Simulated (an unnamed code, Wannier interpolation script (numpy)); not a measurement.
## Strain and the Hall conductivities of LiPd

How sensitive is the Hall response of LiPd to the lattice?

Calculated with the unnamed code; LDA, plane waves, spinors with spin–orbit coupling; Wannier interpolation.

## (1) The starting structure

The structure is hexagonal, space group P-6m2 (No. 187). Conventional cell: a = 2.767 Å, b = 2.767 Å, c = 4.131 Å, α = 90.00°, β = 90.00°, γ = 120.00°. Li has 6 Pd at 2.61 Å and 6 Li at 2.77 Å nearest. Nearest to Pd lie 6 Li at 2.61 Å and 6 Pd at 2.77 Å. Farther neighbours are not listed.

As a file:

```cif
data_structure
_symmetry_space_group_name_H-M 'P 1'
_symmetry_Int_Tables_number 1
_cell_length_a 2.7673
_cell_length_b 2.7673
_cell_length_c 4.1306
_cell_angle_alpha 90.000
_cell_angle_beta 90.000
_cell_angle_gamma 120.000
_cell_volume 27.39
loop_
_atom_site_label
_atom_site_type_symbol
_atom_site_fract_x
_atom_site_fract_y
_atom_site_fract_z
_atom_site_occupancy
Li1 Li 0.00000 0.00000 0.00000 1
Pd2 Pd 0.33333 0.66667 0.50000 1
```

The cell is taken from the Crystallography Open Database. 

## (2) The state with spin–orbit coupling, the unnamed code

Without spin–orbit coupling the spin Hall conductivity of a non-magnetic crystal vanishes, so the run uses two-component states. It also sets the energy scale for the windows of the Wannier step. A path through the zone is solved too, as a test for the model.

input.yaml

```yaml
crystal:
  lattice:
    - [2.7673, 0.0, 0.0]
    - [-1.38365, 2.3965520999, 0.0]
    - [0.0, 0.0, 4.1306]
  atoms:
    - { symbol: Li, position: [0.0, 0.0, 0.0] }
    - { symbol: Pd, position: [0.3333333333, 0.6666666667, 0.5] }
kpoints:
  mp_grid: { grid: [9, 9, 5] }
  band_path:
    path:
      - [0.0, 0.0, 0.0]
      - [0.5, 0.0, 0.0]
      - [0.3333333333, 0.3333333333, 0.0]
      - [0.0, 0.0, 0.0]
      - [0.0, 0.0, 0.5]
      - [0.5, 0.0, 0.5]
    npoints: 15
scf:
  occupations: { method: fermi_dirac, width: 0.05 }
  n_extra_bands: 17
  max_iter: 120
hamiltonian:
  xc: lda
magnetization:
  noncollinear: true
  spin_orbit: true
output:
  write_bands: true
  eigenvalues: true
checkpoint:
  write: ck
```

Started as:

```
$ dft run input.yaml --threads 4 --pin off --max-ram 9216MiB --backend cpu --events-out ev --progress --plain --runs-dir out
```

Numbers of over 12 decimals in the logs are rounded to 6 here.

Output:

```text
scf.n_extra_bands = 17 over 21 filled bands (N_el = 21.0): the run solves 38 bands
Engine: dft, x86_64-unknown-linux-gnu
Pseudopotentials: kind: paw_fr
Pseudopotential: Li, paw_fr, valence charge 3, recommended cutoff 420 eV (normal), Li.paw#standard-fr
Pseudopotential: Pd, paw_fr, valence charge 18, recommended cutoff 420 eV (normal), Pd.paw#standard-fr
Functional definition: SPW92
[...]
k-point 0: bands = [... 17 lower, 9.2393, 10.4727, 10.4727, 10.6961, 10.6961, 12.7944, 12.7944, 19.3743, ... 13 higher]
  k-point 1: bands = [... 17 lower, 9.2447, 10.4518, 10.4518, 10.6764, 10.6781, 11.7860, 11.7860, 20.8551, ... 13 higher]
  k-point 2: bands = [... 17 lower, 9.2534, 10.0591, 10.0591, 10.4556, 10.4556, 10.6464, 10.6475, 23.8640, ... 13 higher]
  k-point 35: bands = [... 17 lower, 9.0672, 9.8938, 9.9039, 14.6591, 14.6597, 16.6974, 16.7489, 17.6917, ... 13 higher]
[key lines of the parts left out:]
SCF converged after 8 iterations
Magnetization: |M| = 0.0000 μB,  M = (+0.0000, +0.0000, +0.0000) μB
Free energy (F): -7049.094148 eV
Fermi energy:    11.776213 eV
```

Run time: 3 s. Hardware: 4 threads of Intel Xeon Platinum 8488C (Sapphire Rapids), shared host; peak memory 0.45 GiB.

Numbers from this step:

| Item | Value |
| --- | --- |
| Fermi energy | 11.78 eV |

The run, held to time reversal, converged; its Fermi energy lies at 11.78 eV on this program's zero.

## (3) The Wannier set

Hall sums need up to millions of k-points, far too many to solve directly. Wannier functions carry the Hamiltonian from a coarse mesh to any point. States in the frozen window are kept exactly on the mesh, and the wide outer window gives the s and p orbitals states to project on.

Trial orbitals: Li 2s, Li 2p, Pd 5s, Pd 5p and Pd 4d (26 spinor functions). The windows are counted from the Fermi energy of the run before: outer to 43.5 eV above it, frozen to 3.0 eV.

input.yaml, the sections that differ from step 2:

```yaml
kpoints:
  mp_grid: { grid: [9, 9, 5] }
checkpoint:
  read: ck
output:
  wannier:
    kmesh: [6, 6, 4]
    projections:
      - { species: Li, l: s, shell: 2 }
      - { species: Li, l: p, shell: 2 }
      - { species: Pd, l: s, shell: 5 }
      - { species: Pd, l: p, shell: 5 }
      - { species: Pd, l: d, shell: 4 }
    seedname: w
    disentanglement: { window: [5.49, 55.24], frozen_window: [5.49, 14.78] }
# crystal, scf, hamiltonian, magnetization: as in step 2
```

Output:

```text
Li: the file doesn't list 2p, so it is added from the neutral free atom; the dataset's partial waves leave at most 2.1e-5 of an orbital's norm unspanned inside its sphere
Pd: the file doesn't list 5s, so it is added from the neutral free atom; the dataset's partial waves leave at most 7.1e-5 of an orbital's norm unspanned inside its sphere
[...]
k-point 0: bands = [... 17 lower, 9.2392, 10.4726, 10.4726, 10.6960, 10.6960, 12.7944, 12.7944, 19.3743, ... 13 higher]
  k-point 1: bands = [... 17 lower, 9.2445, 10.4517, 10.4517, 10.6762, 10.6780, 11.7860, 11.7860, 20.8551, ... 13 higher]
  k-point 2: bands = [... 17 lower, 9.2532, 10.0591, 10.0591, 10.4555, 10.4555, 10.6463, 10.6474, 23.8640, ... 13 higher]
  k-point 35: bands = [... 17 lower, 9.0671, 9.8937, 9.9038, 14.6591, 14.6598, 16.6974, 16.7489, 17.6917, ... 13 higher]
[key lines of the parts left out:]
SCF converged after 2 iterations
Magnetization: |M| = 0.0000 μB,  M = (+0.0000, +0.0000, +0.0000) μB
Free energy (F): -7049.094148 eV
Fermi energy:    11.776174 eV
```

Elapsed: 11 s, on 4 threads; peak memory 0.79 GiB.

The run wrote the overlaps, projections and energies for the next step.

## (4) Interpolation on dense meshes

The spin Berry curvature peaks sharply where spin–orbit coupling splits states near the Fermi energy, so the sum is repeated on finer meshes, and a temperature smooths the occupation step.

A script picks the subspace from the projections, lowers the spread by a short descent, and takes spin and orbital operators from the orthonormalised projections. Pairs of states closer than 0.02 eV are damped in the spin and orbital sums (the key broadening serves the optics alone). Meshes are rounded to multiples of the Wannier mesh, and the results are averaged over the point group, which imposes its zeros and equalities. The tops of the windows are set anew from the energies on the Wannier mesh. 

berry.in

```
seed = w
model = projections
fermi_energy = 11.77621
temperature = 300
threads = 4
electrons = 11
meshes = 30 30 20  66 66 44  102 102 68
reduce_mesh = true
outer_window = 5.49 54.35
frozen_window = 5.49 14.78
subspace_iterations = 15
spread_steps = 150
start = atomic
broadening = 0.1
plane = -0.5 -0.0 -0.5  1 0 0  0 0 1
plane_points = 61
node_window = 0.2
node_mesh = 14
bands_file = bands.tsv
path = 0 0 0  0.5 0 0  0.33333333 0.33333333 0  0 0 0  0 0 0.5  0.5 0 0.5
check_window = 1.5
```

Started as:

```
$ python berry.py berry.in
```

Output:

```text
Wannier interpolation of Berry-phase quantities

 bands 70, functions 26, k-points 144 (6 6 4), neighbours 8
 states in the outer window: 54 to 58; frozen: 10 to 14
 subspace: Omega_I = 18.7639 A^2 after 15 iterations; least singular value of the projections 4.23e-02; spread descent 150 steps; share on the trial orbitals 0.9831
 total spread 24.5597 A^2
   n      centre (A)                     spread (A^2)
   1    0.1814    0.5657    0.0040     0.9334
   2   -0.3942    0.4163    0.0025     0.9194
   3   -0.0001    0.0002   -0.0080     1.0655
   4   -0.0003    0.0001   -0.0065     1.0658
   5   -0.2809    0.0489    0.0002     1.0982
   6    0.5887    0.1268    0.0013     0.9061
[...]
sums are averaged over 24 operations of the point group (12 with time reversal)
 Fermi level of the model for 11 electrons at 300 K: 11.6181 eV (-158 meV from the typed one)

 bands on the path within 1.5 eV of the Fermi level: miss against the run's own, r.m.s. 6.1 meV, largest 31 meV (551 levels)
 model ready after 23 s

 anomalous Hall conductivity at the Fermi level (S/cm)
   mesh            T = 0: yz          zx          xy    |  T: yz          zx          xy       seconds   points summed
   30   30   20          0.0         0.0         0.0  |         0.0         0.0         0.0       6.2     18000
   66   66   44          0.0         0.0         0.0  |         0.0         0.0         0.0       5.0     13824
  102  102   68          0.0         0.0         0.0  |         0.0         0.0         0.0      15.5     42768
 mesh 30 30 20: spin Hall z:xy x:yz y:zx     769.3     429.3      30.1; orbital   -2040.5    -311.7   -1275.6; Nernst   0.000   0.000   0.000
 mesh 66 66 44: spin Hall z:xy x:yz y:zx     841.3     380.2      14.4; orbital   -2284.3    -313.1   -1336.7; Nernst   0.000   0.000   0.000
 mesh 102 102 68: spin Hall z:xy x:yz y:zx     813.5     415.0      16.0; orbital   -2233.1    -314.0   -1324.3; Nernst   0.000   0.000   0.000
 largest part removed by the averaging on the shifted mesh 30 30 20 (noise of model and mesh): ahc 11, shc 51, ohc 40

 at the Fermi level, T = 300 K: states below 11.001, density of states 0.717 /eV a cell
[...]
plasma energies xx yy zz (eV):    7.123    7.123    3.292
[...]
spin Hall conductivity ((hbar/e) S/cm); rows current, columns field
   x         0.0        0.0        0.0
             0.0        0.0      415.0
             0.0      -16.0        0.0
   y         0.0        0.0     -415.0
             0.0        0.0        0.0
            16.0        0.0        0.0
   z         0.0      813.5        0.0
          -813.5        0.0        0.0
             0.0        0.0        0.0
 orbital (atom-centred) Hall conductivity ((hbar/e) S/cm); rows current, columns field
   x         0.0        0.0        0.0
             0.0        0.0     -314.0
             0.0     1324.3        0.0
   y         0.0        0.0      314.0
             0.0        0.0        0.0
         -1324.3        0.0        0.0
   z         0.0    -2233.1        0.0
          2233.1        0.0        0.0
             0.0        0.0        0.0
[...]
curvature map on 61 x 61 points: largest |Omega| x y z (A^2)      346.0      186.7      158.3

 touching points of neighbouring bands within 0.2 eV: 2 found (1 s; the search isn't exhaustive)
    k (fractional)              lower band  E-EF (eV)  Chern number
   0.0000   0.5000  -0.5000        9       0.037 line or unresolved
  -0.5000   0.0000   0.5000        9       0.037 line or unresolved

 done after 53 s
```

Wall time 54 s (4 threads); peak memory 0.47 GiB; 2.3 min of CPU time.

Counting electrons on the dense mesh moves the Fermi energy by -158 meV from the typed one; the mesh and smearing of the self-consistent run and the miss of the model all enter. All sums of the script use the moved value.

The model follows the run's bands within 1.5 eV of the Fermi energy to 6.1 meV r.m.s. and 31 meV at worst, inside the 50 and 400 meV that were set as limits.

On the meshes from coarse to fine the spin Hall component z:xy at 300 K reads 769, 841 and 814 (hbar/e) S/cm. The last step changes it by about 3 %.

T = 300 K, mesh [102, 102, 68]. The spin Hall conductivity by shift of the Fermi energy, zero at the neutral filling; values in (hbar/e) S/cm:

```csv
shift of the Fermi energy (eV),z:xy,x:yz,y:zx
-1.50,664,-516,79.8
-1.35,724,-397,172
-1.20,881,86.5,191
-1.05,899,3.4,91.4
-0.95,636,55.8,65.7
-0.80,550,190,68.2
-0.65,672,281,68.7
-0.50,921,352,67.4
-0.35,1179,416,54.6
-0.20,1237,432,32.5
-0.05,926,413,18.8
0.00,814,415,16
0.05,722,412,14.7
0.20,524,417,13.6
0.35,412,414,10.2
0.50,339,412,5.8
0.65,289,424,10.6
0.80,251,451,27.1
0.95,219,463,39.7
1.05,203,464,59
1.20,178,496,141
1.35,157,581,279
1.50,156,738,236
```

## (5) The state with spin–orbit coupling, the unnamed code

The cell is changed (volume strain -0.060, counted from the unstrained cell), and the chain is run anew.

The cell differs from the one that the last finished run ended in (a 2.767 → 2.711 Å, b 2.767 → 2.711 Å, c 4.131 → 4.046 Å).

input.yaml, the sections that differ from step 3:

```yaml
crystal:
  lattice:
    - [2.71080864, 0.0, 0.0]
    - [-1.35540432, 2.34762915, 0.0]
    - [0.0, 0.0, 4.04627838]
  atoms:
    - { symbol: Li, position: [0.0, 0.0, 0.0] }
    - { symbol: Pd, position: [0.3333333333, 0.6666666667, 0.5] }
kpoints:
  mp_grid: { grid: [9, 9, 5] }
  band_path:
    path:
      - [0.0, 0.0, 0.0]
      - [0.4999999998, 3.0e-10, 0.0]
      - [0.3333333332, 0.3333333338, 0.0]
      - [0.0, 0.0, 0.0]
      - [0.0, 0.0, 0.5]
      - [0.4999999998, 3.0e-10, 0.5]
    npoints: 15
output:
  write_bands: true
  eigenvalues: true
checkpoint:
  write: ck
# scf, hamiltonian, magnetization: as in step 3
```

Started as:

```
$ dft run input.yaml --threads 4 --pin off --max-ram 9216MiB --backend cpu --events-out ev --progress --plain --runs-dir out
```

Output:

```text
[...]
Crystal: 2 atoms, lattice volume = 25.750 Å³
Basis set: ecut = 420 eV, 499 PW (Γ)
Bands: 38, of which v1, the nominal top of the filled ones, is band 21 counted from 1 (20 counted from 0)
Symmetry: 12 space group operations + 12 with time reversal
[...]
k-points: 36 of 405 (time reversal used)
Projection manifold: j_resolved (fully-relativistic pseudo-atomic orbitals)
[...]
k-point 0: bands = [... 17 lower, 10.0662, 11.4663, 11.4663, 11.6915, 11.6915, 13.7698, 13.7698, 20.8598, ... 13 higher]
  k-point 1: bands = [... 17 lower, 10.0721, 11.4432, 11.4432, 11.6694, 11.6712, 12.7653, 12.7653, 22.3276, ... 13 higher]
  k-point 2: bands = [... 17 lower, 10.0817, 11.0101, 11.0101, 11.4399, 11.4399, 11.6359, 11.6370, 25.3084, ... 13 higher]
  k-point 35: bands = [... 17 lower, 9.8769, 10.8216, 10.8315, 15.7296, 15.7302, 17.8894, 17.9431, 19.0282, ... 13 higher]
[key lines of the parts left out:]
SCF converged after 8 iterations
Magnetization: |M| = 0.0000 μB,  M = (+0.0000, +0.0000, +0.0000) μB
Free energy (F): -7049.120103 eV
Fermi energy:    12.817756 eV
```

It took 3.2 s on 4 threads; peak memory 0.45 GiB; 11 s of CPU time.

This step gave:

```
Fermi energy : 12.82 eV
```

The run, held to time reversal, converged; its Fermi energy lies at 12.82 eV on this program's zero.

## (6) Overlaps and projections

The Wannier step is made anew for this run.

Trial orbitals: Li 2s, Li 2p, Pd 5s, Pd 5p and Pd 4d (26 spinor functions). The windows are counted from the Fermi energy of the run before: outer to 45.3 eV above it, frozen to 3.0 eV.

input.yaml, the sections that differ from step 5:

```yaml
kpoints:
  mp_grid: { grid: [9, 9, 5] }
checkpoint:
  read: ck
output:
  wannier:
    kmesh: [6, 6, 4]
    projections:
      - { species: Li, l: s, shell: 2 }
      - { species: Li, l: p, shell: 2 }
      - { species: Pd, l: s, shell: 5 }
      - { species: Pd, l: p, shell: 5 }
      - { species: Pd, l: d, shell: 4 }
    seedname: w
    disentanglement: { window: [6.22, 58.11], frozen_window: [6.22, 15.82] }
# crystal, scf, hamiltonian, magnetization: as in step 5
```

Output:

```text
[...]
Crystal: 2 atoms, lattice volume = 25.750 Å³
Basis set: ecut = 420 eV, 499 PW (Γ)
Bands: 38, of which v1, the nominal top of the filled ones, is band 21 counted from 1 (20 counted from 0)
Symmetry: 12 space group operations + 12 with time reversal
[...]
k-points: 36 of 405 (time reversal used)
Projection manifold: j_resolved (fully-relativistic pseudo-atomic orbitals)
[...]
k-point 0: bands = [... 17 lower, 10.0661, 11.4663, 11.4663, 11.6915, 11.6915, 13.7698, 13.7698, 20.8598, ... 13 higher]
  k-point 1: bands = [... 17 lower, 10.0721, 11.4432, 11.4432, 11.6694, 11.6712, 12.7653, 12.7653, 22.3277, ... 13 higher]
  k-point 2: bands = [... 17 lower, 10.0817, 11.0101, 11.0101, 11.4398, 11.4398, 11.6358, 11.6370, 25.3084, ... 13 higher]
  k-point 35: bands = [... 17 lower, 9.8769, 10.8216, 10.8315, 15.7297, 15.7303, 17.8895, 17.9432, 19.0282, ... 13 higher]
[key lines of the parts left out:]
SCF converged after 2 iterations
Magnetization: |M| = 0.0000 μB,  M = (+0.0000, +0.0000, +0.0000) μB
Free energy (F): -7049.120103 eV
Fermi energy:    12.817773 eV
```

The job ended after 11 s (4 threads; peak memory 0.77 GiB).

The run wrote the overlaps, projections and energies for the next step.

## (7) Berry-phase sums

The script again builds its own model from the overlaps and sums it.

berry.in

```
seed = w
model = projections
fermi_energy = 12.81776
temperature = 300
threads = 4
electrons = 11
meshes = 30 30 20  66 66 44  102 102 68
reduce_mesh = true
outer_window = 6.22 57.75
frozen_window = 6.22 15.82
subspace_iterations = 15
spread_steps = 150
start = atomic
l_leaves_out = 2 4  # p shells of the metals
broadening = 0.1
plane = -0.0 -0.5 -0.5  0 1 0  0 0 1
plane_points = 61
node_window = 0.2
node_mesh = 14
bands_file = bands.tsv
path = 0 0 0  0.5 3e-10 0  0.33333333 0.33333333 0  0 0 0  0 0 0.5  0.5 3e-10 0.5
check_window = 1.5
```

Started as:

```
$ python berry.py berry.in
```

Output:

```text
Wannier interpolation of Berry-phase quantities

 bands 74, functions 26, k-points 144 (6 6 4), neighbours 8
 states in the outer window: 56 to 62; frozen: 10 to 14
 subspace: Omega_I = 18.0703 A^2 after 15 iterations; least singular value of the projections 3.76e-02; spread descent 150 steps; share on the trial orbitals 0.9827
 total spread 23.6912 A^2
   n      centre (A)                     spread (A^2)
   1    0.2519    0.5268    0.0026     0.8825
   2    0.1140    0.5648    0.0033     0.8999
   3   -0.0003   -0.0006   -0.0046     1.0133
   4    0.0003   -0.0006   -0.0056     1.0135
   5   -0.3814    0.0635    0.0003     0.9936
   6   -0.1750    0.0423    0.0001     1.0823
[...]
sums are averaged over 24 operations of the point group (12 with time reversal)
 Fermi level of the model for 11 electrons at 300 K: 12.6761 eV (-142 meV from the typed one)

 bands on the path within 1.5 eV of the Fermi level: miss against the run's own, r.m.s. 6.4 meV, largest 42 meV (520 levels)
 model ready after 28 s

 anomalous Hall conductivity at the Fermi level (S/cm)
   mesh            T = 0: yz          zx          xy    |  T: yz          zx          xy       seconds   points summed
   30   30   20          0.0         0.0         0.0  |         0.0         0.0         0.0       7.2     18000
   66   66   44          0.0         0.0         0.0  |         0.0         0.0         0.0       6.1     13824
  102  102   68          0.0         0.0         0.0  |         0.0         0.0         0.0      18.5     42768
 mesh 30 30 20: spin Hall z:xy x:yz y:zx     786.8     446.4      34.0; orbital     -63.9     -31.4    -464.1; Nernst   0.000   0.000   0.000
 mesh 66 66 44: spin Hall z:xy x:yz y:zx     893.7     378.1      19.2; orbital    -191.4     -35.2    -558.1; Nernst   0.000   0.000   0.000
 mesh 102 102 68: spin Hall z:xy x:yz y:zx     897.5     415.6      16.5; orbital    -179.8     -34.1    -550.7; Nernst   0.000   0.000   0.000
 largest part removed by the averaging on the shifted mesh 30 30 20 (noise of model and mesh): ahc 3, shc 45, ohc 29

 at the Fermi level, T = 300 K: states below 11.001, density of states 0.708 /eV a cell
[...]
plasma energies xx yy zz (eV):    7.531    7.531    3.411
[...]
spin Hall conductivity ((hbar/e) S/cm); rows current, columns field
   x         0.0        0.0        0.0
             0.0        0.0      415.6
             0.0      -16.5        0.0
   y         0.0        0.0     -415.6
             0.0        0.0        0.0
            16.5        0.0        0.0
   z         0.0      897.5        0.0
          -897.5        0.0        0.0
             0.0        0.0        0.0
 orbital (atom-centred) Hall conductivity ((hbar/e) S/cm); rows current, columns field
   x         0.0        0.0        0.0
             0.0        0.0      -34.1
             0.0      550.7        0.0
   y         0.0        0.0       34.1
             0.0        0.0        0.0
          -550.7        0.0        0.0
   z         0.0     -179.8        0.0
           179.8        0.0        0.0
             0.0        0.0        0.0
[...]
curvature map on 61 x 61 points: largest |Omega| x y z (A^2)       13.0       45.4       54.3

 touching points of neighbouring bands within 0.2 eV: 4 found (1 s; the search isn't exhaustive)
    k (fractional)              lower band  E-EF (eV)  Chern number
   0.0019   0.0010  -0.2274       13      -0.146 line or unresolved
   0.5000   0.0000   0.5000        9       0.076 line or unresolved
   0.0000   0.5000  -0.5000        9       0.076 line or unresolved
  -0.5000   0.5000   0.5000        9       0.076 line or unresolved

 done after 64 s
```

It took 64 s on 4 threads; peak memory 0.52 GiB; 2.8 min of CPU time.

Counting electrons on the dense mesh moves the Fermi energy by -142 meV from the typed one; the mesh and smearing of the self-consistent run and the miss of the model all enter. All sums of the script use the moved value.

The model follows the run's bands within 1.5 eV of the Fermi energy to 6.4 meV r.m.s. and 42 meV at worst, inside the 50 and 400 meV that were set as limits.

On the meshes from coarse to fine the spin Hall component z:xy at 300 K reads 787, 894 and 898 (hbar/e) S/cm. The last step changes it by under 1 %.

(Continued in part 2 of 2.)

[Logs and program files are shortened in this print: banners, set-up blocks, solver, clock and traceback lines can be left out without a mark of their own.]

[Logs are printed without paths, hosts, clocks, repeated set-up lines and the standing remarks that a program may print on its own settings, such as how far it seeks lower states.]

[Hosts, paths, dates, database ids (printed as entryN), source tags and the programs' standing remarks are cut or masked in the printed files.]

[Where a cell is said to come from a database of computed structures, the database is the Materials Project.]

[Lattice constants of own cells that a recipe calls measured were typed without a cited source.]
